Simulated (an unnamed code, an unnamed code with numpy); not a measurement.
# Carriers in CSO, part 3 of 3

Aim: where do the bands of CSO have their extrema, how heavy are electrons and holes, and what Seebeck coefficient follows?

unnamed code; DFT PBEsol, scalar-relativistic, plane waves, PAW; PAW set soft_1.

So far. Step 6 (Bands over the whole zone): On this path the gap is indirect, 4.85 eV, with the valence top at L and the conduction bottom between Γ and F. The least direct gap is 5.00 eV. Step 9 (Effective masses): The refined gap is 4.841 eV, 26 meV under the value on the ground-state mesh, which misses an extremum.

**10. Transport from the interpolated bands (continued)**

Mean of the diagonal. The Seebeck coefficient by p-type doping:

```
p-type doping (cm^-3)  300 K (μV/K)  600 K (μV/K)  900 K (μV/K)
               1.0e17          1005          1078          1111
               1.0e18           807           880           913
               3.0e18           712           785           818
               1.0e19           608           681           714
               3.0e19           514           587           620
               1.0e20           411           483           516
               3.0e20           317           389           422
               1.0e21           217           286           318
```

The density of states has structure finer than the step of the table below, so its rows give means over 0.25 eV, whole bins alone (the curve runs from -1.5 to 6.34 eV). Peaks (eV: height): -0.220: 11.6, -0.140: 12.8, 4.980: 7.61.

Density of states against energy, zero at the valence-band maximum; means over each step:

```
energy (eV)  density of states (states/eV/cell)
      -0.75                                   0
      -0.50                                3.35
      -0.25                                9.52
       0.00                                3.13
       0.25                                   0
       0.50                                   0
       0.75                                   0
       1.00                                   0
       1.25                                   0
       1.50                                   0
       1.75                                   0
       2.00                                   0
       2.25                                   0
       2.50                                   0
       2.75                                   0
       3.00                                   0
       3.25                                   0
       3.50                                   0
       3.75                                   0
       4.00                                   0
       4.25                                   0
       4.50                                   0
       4.75                               0.184
       5.00                                6.09
       5.25                                5.47
       5.50                                3.59
       5.75                               0.733
       6.00                               0.127
```

Settings: bands on 12×12×12 points, 1133 star functions (5 a point), sums on 63×63×63; no shift of the gap.

The thermal density-of-states mass of electrons, 7.4 mₑ, agrees with 6.6 mₑ from the curvature and the valley count.

**11. Outcome**

```json
{
  "gap": "4.841 eV, indirect",
  "valence-band maximum": "L",
  "conduction-band minimum": "k = (0.09, 0.09, -0.13)",
  "electron masses (mₑ)": "1.07, 1.9, 3.99",
  "electron valleys": "6",
  "hole masses (mₑ)": "2.84, 5.15, 12.9",
  "hole valleys": "3",
  "Seebeck coefficient at 300 K, n-type 1e19 cm⁻³ (x, y, z)": "-517, -517, -564 µV/K",
  "Seebeck coefficient at 300 K, p-type 1e19 cm⁻³ (x, y, z)": "596, 596, 634 µV/K"
}
```

CSO has an indirect gap of 4.84 eV at this level, from L to k = (0.09, 0.09, -0.13), with conductivity masses of 1.8 mₑ (from the curvature) for electrons and 4.8 mₑ for holes. The thermal electron mass at 300 K is 2.9 mₑ, far from the curvature value, so the band is not a simple parabola over kT or further valleys take part. The conduction valley is strongly anisotropic: its heaviest mass is 3.7 times its lightest. A second conduction valley lies only 0.081 eV higher and fills at high doping or temperature. At 1e20 cm⁻³ and 300 K the power factor over τ is larger for electrons, by a factor of 1.4; equal relaxation times are assumed, which favours heavy bands. Between 1e17 and 1e18 cm⁻³ the Seebeck coefficient of holes falls by 198 µV/K, the (k/e) ln 10 = 198 µV/K a decade of a non-degenerate gas. At 300 K and 1e18 cm⁻³ the holes give a Lorenz number of 1.47e-8 V²/K², against 1.86e-8 for one parabolic band: bands that are flat along one direction or narrow against kT pull it down (1.49e-8 in two dimensions). At 300 K and 1e18 cm⁻³ the electrons give a Lorenz number of 2.16e-8 V²/K², against 1.86e-8 for one parabolic band: non-parabolic or further bands raise it, and so does an edge that the interpolation resolves poorly, so the value is rough. Holes this heavy tend to trap themselves as small polarons, for which band transport fails. Semilocal functionals usually give gaps that are too small, and light masses that are too light along with them. The PAW files were made for PBE, whichever functional acts on the valence electrons. Heavy hole masses rest on level differences of a few meV, which the changing plane-wave count disturbs at this cutoff; they can be off by a quarter.

Measured cost of this study's runs, whether or not they are used above (unnamed code, PBEsol, CSO, cutoff 420 eV), all on 4 threads of Arm Neoverse V2, shared host:

| run | atoms | k-mesh | q-mesh | dense mesh | runs | wall time |
| --- | --- | --- | --- | --- | --- | --- |
| SCF | 3 | 6×6×6 | – | – | 1 | 1.5 s |
| cell relaxation | 3 | 6×6×6 | – | – | 5 | 4 to 9.8 s each |
| SCF, dense-mesh levels and bands, from a saved state | 3 | 6×6×6 | – | 12×12×12 | 1 | 5.3 s |
| SCF and states at listed k-points, from a saved state | 3 | 6×6×6 | – | – | 5 | 1.1 to 4.3 s each |
| DFPT phonons | 3 | 6×6×6 | – | – | 1 | 14 s |
| DFPT phonons | 3 | 6×6×6 | 2×2×2 | – | 3 | 37 to 39 s each |
| SCF and states at listed k-points | 24 | 2×2×2 | – | – | 37 | 9.7 to 18 s each |

Each time is that of one step. Some steps read the files of earlier runs, which need not all be listed here.

[Launcher and loader lines and one remark on files are left out of these logs.]

[Logs are printed without paths, hosts, clocks, repeated set-up lines and the standing remarks that a program may print on its own settings, such as how far it seeks lower states.]

[Hosts, paths, dates, database ids (printed as entryN), source tags and the programs' standing remarks are cut or masked in the printed files.]
